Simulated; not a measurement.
**Cl (Cmce, 4 atoms in the cell): phonons and vibrational spectra**

Task: relax Cl (Cmce, 4 atoms in the cell), then find its harmonic phonons.

Program: an electronic-structure code. Level of theory: DFT PBEsol, scalar-relativistic, plane waves, PseudoDojo norm-conserving pseudopotentials. Results are calculated unless marked as measured.

## Step 1: The structure

Symmetry: Cmce, No. 64, orthorhombic system. The conventional cell has a = 6.290 Å, b = 4.500 Å, c = 8.210 Å, α = 90.00°, β = 90.00°, γ = 90.00°. Cl has 1 Cl at 2.02 Å nearest.

As a file:

```cif
data_structure
_symmetry_space_group_name_H-M 'P 1'
_symmetry_Int_Tables_number 1
_cell_length_a 3.8670
_cell_length_b 3.8670
_cell_length_c 8.2100
_cell_angle_alpha 90.000
_cell_angle_beta 90.000
_cell_angle_gamma 71.161
_cell_volume 116.19
loop_
_atom_site_label
_atom_site_type_symbol
_atom_site_fract_x
_atom_site_fract_y
_atom_site_fract_z
_atom_site_occupancy
Cl1 Cl 0.87000 0.13000 0.10000 1
Cl2 Cl 0.63000 0.37000 0.60000 1
Cl3 Cl 0.13000 0.87000 0.90000 1
Cl4 Cl 0.37000 0.63000 0.40000 1
```

## Step 2: Bringing the structure to rest

Harmonic phonons are second derivatives at a point where the forces vanish, and they are wanted at zero stress, so atoms and cell are relaxed first.

input.yaml reads:

```yaml
crystal:
  lattice:
    - [3.145, -2.25, 0.0]
    - [3.145, 2.25, 0.0]
    - [0.0, 0.0, 8.21]
  atoms:
    - { symbol: Cl, position: [0.87, 0.13, 0.1] }
    - { symbol: Cl, position: [0.63, 0.37, 0.6] }
    - { symbol: Cl, position: [0.13, 0.87, 0.9] }
    - { symbol: Cl, position: [0.37, 0.63, 0.4] }
kpoints:
  mp_grid: { grid: [6, 6, 4] }
hamiltonian:
  xc: pbesol
  pseudopotentials: { kind: nc, accuracy: standard }
scf:
  occupations: { method: gaussian, width: 0.02 }
output:
  forces: true
  stress: true
  eigenvalues: true
relax:
  adjacent_minimum: "off"
  f_tol: 0.005
  max_steps: 80
  cell: { stress_tol: 0.05 }
```

The run is started by

```
dft run input.yaml --threads 4 --pin off --max-ram 7168MiB --backend cpu --events-out ev --progress --plain --runs-dir out
```

Numbers of over 12 decimals in the logs are rounded to 6 here.

Log:

```text
Engine: dft, aarch64-unknown-linux-gnu
Pseudopotentials: kind: nc
Pseudopotential: Cl, nc, valence charge 7, recommended cutoff 789.130201 eV (normal), Cl.nc.paw (PseudoDojo's, or run here from an input of PseudoDojo's; its table is named by hamiltonian.pseudopotentials.accuracy)
Functional definition: PBEsol
  exchange = pbesol_x
  correlation = pbesol_c
Crystal: 4 atoms, lattice volume = 116.192 Å³
Basis set: ecut = 789.130201 eV, 5845 PW (Γ), exchange–correlation on 72×72×160 points (8 copies of the dense FFT grid, shifted against one another)
Bands: 18, of which v1, the nominal top of the filled ones, is band 14 counted from 1 (13 counted from 0)
Symmetry: 8 space group operations
Space group: Cmce (ITA 64), of the structure as read, at distance tolerance 4.9e-5 Å
k-points: 39 of 144
Non-local potential: Cl, projectors of the file, l = 0: 2, l = 1: 2, l = 2: 2
Initial density: superposition of atomic densities (chi_scale 0.1, normalization cell)
Initial wavefunctions: pseudopotential atomic-orbital guess
Functional: x = pbesol(κ = 0.804, μ = 0.123457), c = pbesol(β = 0.046)
SCF iter   1: F=—  HF=-1781.008923 eV  |F-HF|=—  |Δ(HF+E_count)|=         —  Δρ=4.82e-2  dr2=1.44e0  ethr=3.10e-3  ⟨swp⟩=8.7  Hψ=5022  notcnv=0
preconditioner: auto → Resta (q_TF=auto, 2.152 Å⁻¹)  ε∞=3.6  [insulator: Δε(μ)=2.882 eV  Ē_g=11.393 eV  σ=0.020 eV  W_gap=1.00  n_scr=22 (ndim 8)  ℏωp=18.2 eV  f_vac=0.008  D(μ)=0.00/eV (n_scr^D=0)  ε∞_Penn≈3.6]
SCF iter   2: F=—  HF=-1780.558484 eV  |F-HF|=—  |Δ(HF+E_count)|=   4.50e-1  Δρ=2.31e-2  dr2=3.46e-1  ethr=3.10e-3  ⟨swp⟩=4.0  Hψ=1639  notcnv=0
SCF iter   3: F=—  HF=-1780.424586 eV  |F-HF|=—  |Δ(HF+E_count)|=   1.34e-1  Δρ=2.27e-3  dr2=5.31e-3  ethr=1.23e-3  ⟨swp⟩=3.2  Hψ=1486  notcnv=0
SCF iter   4: F=—  HF=-1780.424526 eV  |F-HF|=—  |Δ(HF+E_count)|=   6.03e-5  Δρ=8.04e-4  dr2=6.67e-4  ethr=1.90e-5  ⟨swp⟩=3.3  Hψ=1710  notcnv=0
SCF iter   5: F=—  HF=-1780.425068 eV  |F-HF|=—  |Δ(HF+E_count)|=   5.42e-4  Δρ=1.66e-4  dr2=3.37e-5  ethr=2.38e-6  ⟨swp⟩=2.1  Hψ=1304  notcnv=0
SCF iter   6: F=—  HF=-1780.425046 eV  |F-HF|=—  |Δ(HF+E_count)|=   2.21e-5  Δρ=3.44e-5  dr2=1.54e-6  ethr=1.20e-7  ⟨swp⟩=2.4  Hψ=1155  notcnv=0
SCF iter   7: F=—  HF=-1780.425048 eV  |F-HF|=—  |Δ(HF+E_count)|=   1.75e-6  Δρ=1.00e-5  dr2=1.03e-7  ethr=3.57e-10  ⟨swp⟩=9.5  Hψ=4535  notcnv=0
SCF iter   8: F=-1780.425048 eV  HF=-1780.425048 eV  |F-HF|=1.36e-10  |Δ(HF+E_count)|=   1.05e-7  Δρ=1.81e-6  dr2=4.49e-9  ethr=3.57e-10  ⟨swp⟩=6.0  Hψ=3289  notcnv=0
SCF 1 converged in 8 iterations: F = -1780.425048 eV  dr2 = 4.49e-9
relax step   1: F+E_penalty+E_count = -1780.42504780 eV  Δ(F+E_penalty+E_count) = +0.000e0 eV  max|allowed force component| = 1.741e-1 eV/Å  Δτ_max = 0.0000 Å  P = -0.907 GPa  Ω = 116.192 Å³  (8 SCF iters, dr2 threshold 1.00e-7 eV, accepted)
Crystal: 4 atoms, lattice volume = 110.174 Å³
Basis set: ecut = 789.130201 eV, 5521 PW (Γ), exchange–correlation on 72×72×160 points (8 copies of the dense FFT grid, shifted against one another)
Initial density: handed on by an earlier stage of this run
Initial wavefunctions: those handed on with the density
iter 1 solved again at ethr=1.63e-4 eV; its pass at ethr=3.10e-3 eV (dr2=4.57e-2 eV) is discarded
SCF iter   1: F=—  HF=-1780.491536 eV  |F-HF|=—  |Δ(HF+E_count)|=         —  Δρ=9.20e-3  dr2=4.38e-2  ethr=1.63e-4  ⟨swp⟩=2.8  Hψ=6006  notcnv=0
preconditioner: auto → Resta (q_TF=auto, 2.171 Å⁻¹)  ε∞=3.7  [insulator: Δε(μ)=2.466 eV  Ē_g=11.384 eV  σ=0.020 eV  W_gap=1.00  n_scr=22 (ndim 8)  ℏωp=18.7 eV  f_vac=0.002  D(μ)=0.00/eV (n_scr^D=0)  ε∞_Penn≈3.7]
SCF iter   2: F=—  HF=-1780.480519 eV  |F-HF|=—  |Δ(HF+E_count)|=   1.10e-2  Δρ=4.50e-3  dr2=1.02e-2  ethr=1.57e-4  ⟨swp⟩=2.7  Hψ=830  notcnv=0
SCF iter   3: F=—  HF=-1780.479211 eV  |F-HF|=—  |Δ(HF+E_count)|=   1.31e-3  Δρ=6.62e-4  dr2=5.03e-4  ethr=3.63e-5  ⟨swp⟩=3.3  Hψ=1632  notcnv=0
SCF iter   4: F=—  HF=-1780.479252 eV  |F-HF|=—  |Δ(HF+E_count)|=   4.03e-5  Δρ=4.24e-4  dr2=2.31e-4  ethr=1.80e-6  ⟨swp⟩=3.5  Hψ=1649  notcnv=0
SCF iter   5: F=—  HF=-1780.479158 eV  |F-HF|=—  |Δ(HF+E_count)|=   9.39e-5  Δρ=1.26e-4  dr2=2.07e-5  ethr=8.24e-7  ⟨swp⟩=2.0  Hψ=1092  notcnv=0
SCF iter   6: F=—  HF=-1780.479153 eV  |F-HF|=—  |Δ(HF+E_count)|=   5.02e-6  Δρ=4.12e-5  dr2=2.46e-6  ethr=7.38e-8  ⟨swp⟩=2.1  Hψ=1063  notcnv=0
SCF iter   7: F=-1780.479153 eV  HF=-1780.479153 eV  |F-HF|=5.67e-9  |Δ(HF+E_count)|=   3.11e-7  Δρ=1.99e-6  dr2=4.99e-9  ethr=1.43e-9  ⟨swp⟩=8.7  Hψ=4315  notcnv=0
SCF 2 converged in 7 iterations: F = -1780.479153 eV  dr2 = 4.99e-9
relax step   2: F+E_penalty+E_count = -1780.47915254 eV  Δ(F+E_penalty+E_count) = -5.410e-2 eV  max|allowed force component| = 1.318e-1 eV/Å  Δτ_max = 0.0599 Å  P = -0.110 GPa  Ω = 110.174 Å³  energy of the carried Pulay correction = +1.010e-3 eV  (7 SCF iters, dr2 threshold 4.00e-7 eV, accepted)
Crystal: 4 atoms, lattice volume = 101.298 Å³
Basis set: ecut = 789.130201 eV, 5113 PW (Γ), exchange–correlation on 72×72×160 points (8 copies of the dense FFT grid, shifted against one another)
iter 1 solved again at ethr=2.60e-4 eV; its pass at ethr=3.10e-3 eV (dr2=7.28e-2 eV) is discarded
SCF iter   1: F=—  HF=-1780.498284 eV  |F-HF|=—  |Δ(HF+E_count)|=         —  Δρ=1.26e-2  dr2=7.42e-2  ethr=2.60e-4  ⟨swp⟩=1.2  Hψ=6025  notcnv=0
preconditioner: auto → Resta (q_TF=auto, 2.202 Å⁻¹)  ε∞=3.9  [insulator: Δε(μ)=2.254 eV  Ē_g=11.448 eV  σ=0.020 eV  W_gap=1.00  n_scr=22 (ndim 8)  ℏωp=19.5 eV  f_vac=0.000  D(μ)=0.00/eV (n_scr^D=0)  ε∞_Penn≈3.9]
SCF iter   2: F=—  HF=-1780.479135 eV  |F-HF|=—  |Δ(HF+E_count)|=   1.91e-2  Δρ=5.60e-3  dr2=1.19e-2  ethr=2.60e-4  ⟨swp⟩=4.0  Hψ=1279  notcnv=0
SCF iter   3: F=—  HF=-1780.476250 eV  |F-HF|=—  |Δ(HF+E_count)|=   2.88e-3  Δρ=1.14e-3  dr2=6.20e-4  ethr=4.27e-5  ⟨swp⟩=3.4  Hψ=1332  notcnv=0
SCF iter   4: F=—  HF=-1780.476303 eV  |F-HF|=—  |Δ(HF+E_count)|=   5.32e-5  Δρ=1.88e-4  dr2=2.67e-5  ethr=2.21e-6  ⟨swp⟩=2.3  Hψ=1266  notcnv=0
SCF iter   5: F=—  HF=-1780.476289 eV  |F-HF|=—  |Δ(HF+E_count)|=   1.40e-5  Δρ=4.29e-5  dr2=1.88e-6  ethr=9.54e-8  ⟨swp⟩=2.4  Hψ=1224  notcnv=0
SCF iter   6: F=-1780.476289 eV  HF=-1780.476289 eV  |F-HF|=2.57e-8  |Δ(HF+E_count)|=   3.45e-7  Δρ=1.24e-5  dr2=2.01e-7  ethr=1.43e-9  ⟨swp⟩=8.1  Hψ=3996  notcnv=0
SCF 3 converged in 6 iterations: F = -1780.476289 eV  dr2 = 2.01e-7
relax step   3: F+E_penalty+E_count = -1780.47628934 eV  Δ(F+E_penalty+E_count) = +2.863e-3 eV  max|allowed force component| = 1.490e-1 eV/Å  Δτ_max = 0.0775 Å  P = +0.892 GPa  Ω = 101.298 Å³  energy of the carried Pulay correction = +2.603e-3 eV  (6 SCF iters, dr2 threshold 4.00e-7 eV, rejected (line search))
[... from here on, the SCF cycles and remarks between the steps are left out ...]
relax step   4: F+E_penalty+E_count = -1780.50078988 eV  Δ(F+E_penalty+E_count) = -2.164e-2 eV  max|allowed force component| = 8.193e-3 eV/Å  Δτ_max = 0.0244 Å  P = -0.262 GPa  Ω = 107.222 Å³  energy of the carried Pulay correction = +1.526e-3 eV  (10 SCF iters, accepted)
relax step   5: F+E_penalty+E_count = -1780.51484036 eV  Δ(F+E_penalty+E_count) = -1.405e-2 eV  max|allowed force component| = 4.278e-2 eV/Å  Δτ_max = 0.0264 Å  P = -0.044 GPa  Ω = 105.347 Å³  energy of the carried Pulay correction = +1.860e-3 eV  (7 SCF iters, dr2 threshold 4.00e-7 eV, accepted)
relax step   6: F+E_penalty+E_count = -1780.52752168 eV  Δ(F+E_penalty+E_count) = -1.268e-2 eV  max|allowed force component| = 1.353e-2 eV/Å  Δτ_max = 0.0183 Å  P = +0.106 GPa  Ω = 103.896 Å³  energy of the carried Pulay correction = +2.123e-3 eV  (5 SCF iters, dr2 threshold 4.00e-7 eV, accepted)
relax step   7: F+E_penalty+E_count = -1780.52984565 eV  Δ(F+E_penalty+E_count) = -2.324e-3 eV  max|allowed force component| = 1.236e-1 eV/Å  Δτ_max = 0.0117 Å  P = -0.202 GPa  Ω = 103.590 Å³  energy of the carried Pulay correction = +2.179e-3 eV  (6 SCF iters, dr2 threshold 1.35e-7 eV, accepted)
relax step   8: F+E_penalty+E_count = -1780.53334240 eV  Δ(F+E_penalty+E_count) = -3.497e-3 eV  max|allowed force component| = 5.319e-3 eV/Å  Δτ_max = 0.0122 Å  P = +0.028 GPa  Ω = 105.641 Å³  energy of the carried Pulay correction = +1.807e-3 eV  (4 SCF iters, dr2 threshold 4.00e-7 eV, accepted)
relax step   9: F+E_penalty+E_count = -1780.53333479 eV  Δ(F+E_penalty+E_count) = +7.613e-6 eV  max|allowed force component| = 4.299e-3 eV/Å  Δτ_max = 0.0102 Å  P = +0.053 GPa  Ω = 105.723 Å³  energy of the carried Pulay correction = +1.793e-3 eV  (7 SCF iters, dr2 threshold 1.77e-9 eV, accepted)
relax step  10: F+E_penalty+E_count = -1780.53338806 eV  Δ(F+E_penalty+E_count) = -5.327e-5 eV  max|allowed force component| = 2.459e-3 eV/Å  Δτ_max = 0.0055 Å  P = -0.008 GPa  Ω = 106.218 Å³  energy of the carried Pulay correction = +1.704e-3 eV  (6 SCF iters, dr2 threshold 2.02e-8 eV, accepted)
relax step  11: F+E_penalty+E_count = -1780.53338333 eV  Δ(F+E_penalty+E_count) = +4.728e-6 eV  max|allowed force component| = 3.331e-3 eV/Å  Δτ_max = 0.0023 Å  P = +0.012 GPa  Ω = 106.320 Å³  energy of the carried Pulay correction = +1.686e-3 eV  (7 SCF iters, accepted)
relax step  12: F+E_penalty+E_count = -1780.53422409 eV  Δ(F+E_penalty+E_count) = -8.408e-4 eV  max|allowed force component| = 3.213e-3 eV/Å  Δτ_max = 0.0000 Å  P = +0.021 GPa  Ω = 106.320 Å³  stress off target by 5.58e-2 GPa  SCF on the basis re-selected at this cell (its energy is not comparable with the rows above)  (5 SCF iters)
relax step  13: F+E_penalty+E_count = -1780.53432944 eV  Δ(F+E_penalty+E_count) = -1.053e-4 eV  max|allowed force component| = 2.387e-3 eV/Å  Δτ_max = 0.0008 Å  P = +0.006 GPa  Ω = 106.722 Å³  energy of the carried Pulay correction = -7.057e-5 eV  (5 SCF iters, dr2 threshold 7.78e-9 eV, accepted)
relax step  14: F+E_penalty+E_count = -1780.53429904 eV  Δ(F+E_penalty+E_count) = +3.040e-5 eV  max|allowed force component| = 2.077e-4 eV/Å  Δτ_max = 0.0006 Å  P = +0.001 GPa  Ω = 107.214 Å³  energy of the carried Pulay correction = -1.569e-4 eV  (7 SCF iters, accepted)
iter 1 solved again at ethr=4.81e-6 eV; its pass at ethr=3.10e-3 eV (dr2=1.35e-3 eV) is discarded
SCF iter   1: F=—  HF=-1780.534487 eV  |F-HF|=—  |Δ(HF+E_count)|=         —  Δρ=1.67e-5  dr2=4.60e-8  ethr=4.81e-6  ⟨swp⟩=3.0  Hψ=7318  notcnv=0
eigensolver tolerance schedule: the retry pair's looser diagonalisation over-reported the residual by 29271.96 of it (diagonalisation noise at an unbounded share of the residual, at the tolerance the schedule requests for it); recorded, not acted on — ethr = c·dr2/N_el stays at c = 1.0e-1
preconditioner: auto → Resta (q_TF=auto, 2.181 Å⁻¹)  ε∞=3.8  [insulator: Δε(μ)=1.996 eV  Ē_g=11.331 eV  σ=0.020 eV  W_gap=1.00  n_scr=22 (ndim 8)  ℏωp=19.0 eV  f_vac=0.005  D(μ)=0.00/eV (n_scr^D=0)  ε∞_Penn≈3.8]
SCF iter   2: F=—  HF=-1780.534484 eV  |F-HF|=—  |Δ(HF+E_count)|=   2.76e-6  Δρ=8.53e-6  dr2=1.44e-8  ethr=1.64e-10  ⟨swp⟩=4.1  Hψ=2162  notcnv=0
SCF iter   3: F=—  HF=-1780.534484 eV  |F-HF|=—  |Δ(HF+E_count)|=   3.72e-8  Δρ=5.61e-6  dr2=4.72e-9  ethr=5.13e-11  ⟨swp⟩=2.0  Hψ=1091  notcnv=0
SCF iter   4: F=—  HF=-1780.534484 eV  |F-HF|=—  |Δ(HF+E_count)|=   3.42e-8  Δρ=4.04e-7  dr2=1.08e-10  ethr=1.69e-11  ⟨swp⟩=2.0  Hψ=1248  notcnv=0
SCF iter   5: F=-1780.534484 eV  HF=-1780.534484 eV  |F-HF|=1.71e-11  |Δ(HF+E_count)|=  5.48e-11  Δρ=1.90e-7  dr2=3.07e-11  ethr=1.00e-12  ⟨swp⟩=5.5  Hψ=3076  notcnv=0
SCF 15 converged in 5 iterations: F = -1780.534484 eV  dr2 = 3.07e-11
relax step  15: F+E_penalty+E_count = -1780.53448389 eV  Δ(F+E_penalty+E_count) = -1.848e-4 eV  max|allowed force component| = 2.206e-4 eV/Å  Δτ_max = 0.0000 Å  P = +0.004 GPa  Ω = 107.214 Å³  stress off target by 8.85e-3 GPa  SCF on the basis re-selected at this cell (its energy is not comparable with the rows above)  (5 SCF iters)
basis re-selected at this cell: Δ(F+E_penalty+E_count) = -1.848e-4 eV, ΔP = +0.003 GPa vs the last step (what re-selecting the basis moved, of the pressure what is left beyond the Pulay correction that the steps carried, after the strain that the cell walked since its last selection, with what the two solves' SCF thresholds leave and, on support functions, any second-order correction that the steps lacked; it is no m [...]
SCF converged after 5 iterations
Free energy (F): -1780.534484 eV
Harris-Foulkes:  -1780.534484 eV  (|F-HF|=1.71e-11)
Internal energy: -1780.534484 eV  (E = F + TS)
E sigma→0 (E₀):  -1780.534484 eV
Fermi energy:    2.287488 eV
--- Per-component energies (eV) ---
  E_band       = -133.081817
  E_kinetic    = 600.527852
  E_local      = -1203.666609  (includes V_loc(G=0)·N_el)
  E_nonlocal   = 244.004005
  E_hartree    = 324.106779
  E_xc         = -479.300383
  E_vxc        = -422.160714  (∫ρ·V_xc dr)
  E_ewald      = -1266.206128
  E_smearing   = -0.000000  (= −TS)
  E_closure    = 0.000000  (closes the sum)
  Σ components = -1780.534484   (vs F -1780.534484, Δ=0.00e0)
--- Forces (eV/Å), atoms counted from 1 ---
  atom   1  Cl     0.00000000    -0.00022059    -0.00012621
  atom   2  Cl     0.00000000     0.00022059    -0.00012621
  atom   3  Cl     0.00000000     0.00022059     0.00012621
  atom   4  Cl     0.00000000    -0.00022059     0.00012621
  max |Σ_I F_I| component: 2.78e-17 eV/Å
--- Stress (GPa, compression-positive) ---
        0.008852       0.000000      -0.000000
        0.000000       0.001610       0.000000
       -0.000000       0.000000       0.000881
  P = ⅓ Tr σ = 0.0038 GPa (0.038 kbar)
--- Band table (eV; the first three rows and the last of 39) ---
  k-point 0: bands = [... 10 lower, 0.0732, 0.8052, 0.8054, 1.2893, 3.2856, 4.2722, 7.6237, 8.0724]
  k-point 1: bands = [... 10 lower, 0.0414, 0.6330, 0.8858, 1.2259, 3.3929, 4.0807, 7.7898, 8.1679]
  k-point 2: bands = [... 10 lower, 0.2503, 0.2503, 1.0640, 1.0640, 3.6975, 3.6975, 8.0924, 8.0924]
  k-point 38: bands = [... 10 lower, 0.1865, 0.1865, 0.4216, 0.4216, 3.6813, 3.6813, 10.0336, 10.0336]
--- Relaxed structure (13 steps of the walk, 12 accepted, 2 SCFs on fresh bases) ---
  F+E_penalty+E_count = -1780.53448389 eV   max|allowed force component| = 2.206e-4 eV/Å   (the final SCF, on the basis selected at the relaxed cell)
  cell:  # Å, volume = 107.2138 Å³
    - [3.458901, -1.937808, 0.0]
    - [3.458901, 1.937808, 0.0]
    - [0.0, 0.0, 7.997824]
  atoms:
    - { symbol: Cl, position: [0.873205, 0.126795, 0.111260] }
    - { symbol: Cl, position: [0.626795, 0.373205, 0.611260] }
    - { symbol: Cl, position: [0.126795, 0.873205, 0.888740] }
    - { symbol: Cl, position: [0.373205, 0.626795, 0.388740] }
```

Elapsed: 1.7 min, on 4 threads of Arm Neoverse N1, shared host; peak memory 0.58 GiB.

Step by step:

```tsv
step	energy less that of the first step (eV)	largest force component (eV/Å)	pressure (GPa)	volume (Å³)
1	0.0000	0.1741	-0.91	116.19
2	-0.0541	0.1318	-0.11	110.17
3	-0.0512	0.1490	0.89	101.30
4	-0.0757	0.0082	-0.26	107.22
5	-0.0898	0.0428	-0.04	105.35
6	-0.1025	0.0135	0.11	103.90
7	-0.1048	0.1236	-0.20	103.59
8	-0.1083	0.0053	0.03	105.64
9	-0.1083	0.0043	0.05	105.72
10	-0.1083	0.0025	-0.01	106.22
11	-0.1083	0.0033	0.01	106.32
12*	-0.1092	0.0032	0.02	106.32
13	-0.1093	0.0024	0.01	106.72
14	-0.1093	0.0002	0.00	107.21
15*	-0.1094	0.0002	0.00	107.21
```

Relaxation steps marked * repeat the geometry before them on a plane-wave basis chosen anew for their cell, so energy and pressure can jump there. Relaxation step 3 was tried and not accepted.

Forces are held to the 8 operations that the run works with; a distortion that breaks them can't arise in this run.

```tsv
cell as run	before	after	change
a (Å)	3.867	3.965	+2.5 %
b (Å)	3.867	3.965	+2.5 %
c (Å)	8.210	7.998	-2.6 %
γ (°)	71.16	58.52	-17.8 %
volume (Å³/atom)	29.05	26.80	-7.7 %
```

The atoms that moved most (Å, as changes of fractional coordinates times the final cell):

```tsv
atom	dx	dy	dz	length
Cl2	0.000	0.012	0.090	0.091
Cl4	0.000	-0.012	-0.090	0.091
Cl3	0.000	0.012	-0.090	0.091
Cl1	0.000	-0.012	0.090	0.091
```

Numbers from this step:

* pressure: 0.003781 GPa
* gap on the k-mesh: 1.996 eV
* volume per atom: 26.80 Å³
* direct gap on mesh: 1.996 eV

In this step the volume went from 29.05 to 26.80 Å³/atom.

## Step 3: Tight relaxation

Phonons need a cell at rest on their own settings, so the relaxation is repeated with tight tolerances on forces and stress, using the mesh and the filling of the phonon run that follows.

input.yaml reads:

```yaml
crystal:
  lattice:
    - [3.4589006895, -1.9378079935, 0.0]
    - [3.4589006895, 1.9378079935, 0.0]
    - [0.0, 0.0, 7.9978236644]
  atoms:
    - { symbol: Cl, position: [0.8732052164, 0.1267947836, 0.1112604864] }
    - { symbol: Cl, position: [0.6267947836, 0.3732052164, 0.6112604864] }
    - { symbol: Cl, position: [0.1267947836, 0.8732052164, 0.8887395136] }
    - { symbol: Cl, position: [0.3732052164, 0.6267947836, 0.3887395136] }
kpoints:
  mp_grid: { grid: [8, 8, 4] }
hamiltonian:
  xc: pbesol
  pseudopotentials: { kind: nc, accuracy: standard }
scf:
  occupations: { method: fixed }
output:
  forces: true
  stress: true
  eigenvalues: true
relax:
  adjacent_minimum: "off"
  f_tol: 0.001
  max_steps: 60
  cell: { stress_tol: 0.01 }
```

Log:

```text
[...]
Crystal: 4 atoms, lattice volume = 107.214 Å³
Basis set: ecut = 789.130201 eV, 5359 PW (Γ), exchange–correlation on 80×80×150 points (8 copies of the dense FFT grid, shifted against one another)
Bands: 18, of which v1, the nominal top of the filled ones, is band 14 counted from 1 (13 counted from 0)
Symmetry: 8 space group operations
[...]
k-points: 63 of 256
[...]
cell:  # Å, volume = 107.2138 Å³
    - [3.4589006895, -1.9378079935, 0.0]
    - [3.4589006895, 1.9378079935, 0.0]
    - [0.0, 0.0, 7.9978236644]
  atoms:
    - { symbol: Cl, position: [0.873205, 0.126795, 0.1112604864] }
    - { symbol: Cl, position: [0.626795, 0.373205, 0.6112604864] }
    - { symbol: Cl, position: [0.126795, 0.873205, 0.8887395136] }
    - { symbol: Cl, position: [0.373205, 0.626795, 0.3887395136] }
[key lines of the parts left out:]
SCF converged after 8 iterations
Free energy (F): -1780.534511 eV
Fermi energy:    1.289333 eV
P = ⅓ Tr σ = 0.0036 GPa (0.036 kbar)
```

Wall time 24 s (4 threads); peak memory 0.61 GiB; 87 s of CPU time.

Little changed from the start: no atom moved by 0.005 Å and no cell edge by 0.1 %.

Numbers from this step:

```yaml
pressure: 0.003610 GPa
```

The largest force component left is 0.10 meV/Å and the pressure is 0.004 GPa, within the tolerances set. The cell now holds 26.80 Å³/atom.

[end of part 1 of 2]

[Logs are printed without paths, hosts, clocks, repeated set-up lines and the standing remarks that a program may print on its own settings, such as how far it seeks lower states.]

[Hosts, paths, dates, database ids (printed as entryN), source tags and the programs' standing remarks are cut or masked in the printed files.]
